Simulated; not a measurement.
# YTiGe: parallel and opposed starts

Aim: find out whether YTiGe carries moments, and which collinear order costs least.

Program: an electronic-structure code. Level of theory: PBEsol; plane-wave spin-polarised DFT, collinear, default PAW files, self-consistent single point. Results are calculated unless marked as measured.

Most raw output is cut from this account.

**1. The starting structure**

The structure is tetragonal, space group I4/mmm (No. 139). The conventional cell has a = 4.049 Å, b = 4.049 Å, c = 15.258 Å, α = 90.00°, β = 90.00°, γ = 90.00°. Nearest to Y lie 5 Ge at 2.90 to 3.01 Å. Nearest to Ti lie 4 Ti at 2.86 Å and 4 Ge at 2.90 Å. Ge has 4 Ti at 2.90 Å and 5 Y at 2.90 to 3.01 Å nearest. Farther neighbours are not listed.

**2. Start 1: ferro ++**

The density is converged from the given moments; the state reached depends on that start.

All moments start parallel, the simplest order.

Contents of input.yaml:

```yaml
crystal:
  lattice:
    - [-2.0245, 2.0245, 7.629]
    - [2.0245, -2.0245, 7.629]
    - [2.0245, 2.0245, -7.629]
  atoms:
    - { symbol: "Y", position: [0.333, 0.333, 0.0] }
    - { symbol: "Y", position: [0.667, 0.667, 0.0] }
    - { symbol: Ti, position: [0.5, 0.0, 0.5], spin: 1.0 }
    - { symbol: Ti, position: [0.0, 0.5, 0.5], spin: 1.0 }
    - { symbol: Ge, position: [0.136, 0.136, 0.0] }
    - { symbol: Ge, position: [0.864, 0.864, 0.0] }
magnetization:
  spin_polarized: true
kpoints:
  mp_grid: { grid: [16, 16, 16] }
hamiltonian:
  xc: pbesol
scf:
  occupations: { method: fermi_dirac, width: 0.15 }
checkpoint:
  write: ground.run
  compress: false
  write_wavefunctions: false
  write_every: 100000
```

Run with:

```console
$ dft run input.yaml --threads 4 --pin off --max-ram 8192MiB --backend cpu --events-out ev --progress --plain --runs-dir out
```

It took 66 s on 4 threads of Intel Xeon 6975P-C (Granite Rapids), shared host; peak memory 2.5 GiB; 4 min of CPU time.

Site moment by atom:

```
atom  site moment (μB)
  Y1            0.0000
  Y2            0.0000
 Ti3            0.0001
 Ti4            0.0001
 Ge5            0.0000
 Ge6            0.0000
```

The run ends non-magnetic by the rule used here (no moment over 0.15 μB; the largest is 0.000).

**3. Run 2 (antiferro +−)**

Opposed moments come next; the k mesh has the same density, so that energies compare.

input.yaml, as its differences from that of step 2:

```diff
@@ -9,3 +9,3 @@
     - { symbol: Ti, position: [0.5, 0.0, 0.5], spin: 1.0 }
-    - { symbol: Ti, position: [0.0, 0.5, 0.5], spin: 1.0 }
+    - { symbol: Ti, position: [0.0, 0.5, 0.5], spin: -1.0 }
     - { symbol: Ge, position: [0.136, 0.136, 0.0] }
```

The job ended after 5 min (4 threads; peak memory 6.4 GiB).

The run was cut off at the time limit after its SCF loop had closed; no result of it is taken.

**4. Order 3, typed as antiferro q=(0,0,1/2) +−+−**

Wavevectors q are in fractions of the reciprocal vectors of the first cell as typed.

This order needs a doubled cell of 12 atoms.

input.yaml, the sections that differ from step 3:

```yaml
crystal:
  lattice:
    - [-2.0245, 2.0245, 7.629]
    - [2.0245, -2.0245, 7.629]
    - [4.049, 4.049, -15.258]
  atoms:
    - { symbol: "Y", position: [0.333, 0.333, 0.0] }
    - { symbol: "Y", position: [0.333, 0.333, 0.5] }
    - { symbol: "Y", position: [0.667, 0.667, 0.0] }
    - { symbol: "Y", position: [0.667, 0.667, 0.5] }
    - { symbol: Ti, position: [0.5, 0.0, 0.25], spin: 1.0 }
    - { symbol: Ti, position: [0.5, 0.0, 0.75], spin: -1.0 }
    - { symbol: Ti, position: [0.0, 0.5, 0.25], spin: 1.0 }
    - { symbol: Ti, position: [0.0, 0.5, 0.75], spin: -1.0 }
    - { symbol: Ge, position: [0.136, 0.136, 0.0] }
    - { symbol: Ge, position: [0.136, 0.136, 0.5] }
    - { symbol: Ge, position: [0.864, 0.864, 0.0] }
    - { symbol: Ge, position: [0.864, 0.864, 0.5] }
kpoints:
  mp_grid: { grid: [16, 16, 8] }
# magnetization, hamiltonian, scf, checkpoint: as in step 3
```

The job ended after 3.5 min (4 threads; peak memory 6.3 GiB).

The site moment vanishes on all atoms.

The run ends non-magnetic by the rule used here (no moment over 0.15 μB; the largest is 0.000).

**5. Run 4 (antiferro q=(0,1/2,0) +−+−)**

The cell is doubled to 12 atoms to hold this order.

This run holds the same structure in another cell (b 8.149 → 16.297 Å, c 16.297 → 8.149 Å).

input.yaml, the sections that differ from step 4:

```yaml
crystal:
  lattice:
    - [-2.0245, 2.0245, 7.629]
    - [4.049, -4.049, 15.258]
    - [2.0245, 2.0245, -7.629]
  atoms:
    - { symbol: "Y", position: [0.333, 0.1665, 0.0] }
    - { symbol: "Y", position: [0.333, 0.6665, 0.0] }
    - { symbol: "Y", position: [0.667, 0.3335, 0.0] }
    - { symbol: "Y", position: [0.667, 0.8335, 0.0] }
    - { symbol: Ti, position: [0.5, 0.0, 0.5], spin: 1.0 }
    - { symbol: Ti, position: [0.5, 0.5, 0.5], spin: -1.0 }
    - { symbol: Ti, position: [0.0, 0.25, 0.5], spin: 1.0 }
    - { symbol: Ti, position: [0.0, 0.75, 0.5], spin: -1.0 }
    - { symbol: Ge, position: [0.136, 0.068, 0.0] }
    - { symbol: Ge, position: [0.136, 0.568, 0.0] }
    - { symbol: Ge, position: [0.864, 0.432, 0.0] }
    - { symbol: Ge, position: [0.864, 0.932, 0.0] }
kpoints:
  mp_grid: { grid: [16, 8, 16] }
# magnetization, hamiltonian, scf, checkpoint: as in step 4
```

The job ended after 2.2 s (4 threads; peak memory 0.4 GiB).

The input was rejected at the start.

**6. Results**

- lowest state found: non-magnetic
- starts that kept a moment: 0 of 2

**Reading.** None of the 2 starts keeps a moment, so these runs find no magnetism at this level; orders in larger cells may still exist. The runs' energies spread over under 0.001 meV an atom. Not in the ranking, since the run did not finish: «antiferro +−» and «antiferro q=(0,1/2,0) +−+−».

Caveats: Only free energies at a smearing of 0.15 eV are compared; with states at the Fermi level the differences shift at zero width. Only 1 distinct collinear end states were compared; further patterns, canted and longer-period orders are not in the ranking. The cell is a database entry; whether it is the phase that this substance takes at low temperature was not checked, so the results belong to this structure alone.

[Logs and program files are shortened in this print: banners, set-up blocks, solver, clock and traceback lines can be left out without a mark of their own.]

[Logs are printed without paths, hosts, clocks, repeated set-up lines and the standing remarks that a program may print on its own settings, such as how far it seeks lower states.]

[Hosts, paths, dates, database ids (printed as entryN), source tags and the programs' standing remarks are cut or masked in the printed files.]

[Where a cell is said to come from a database of computed structures, the database is the Materials Project.]
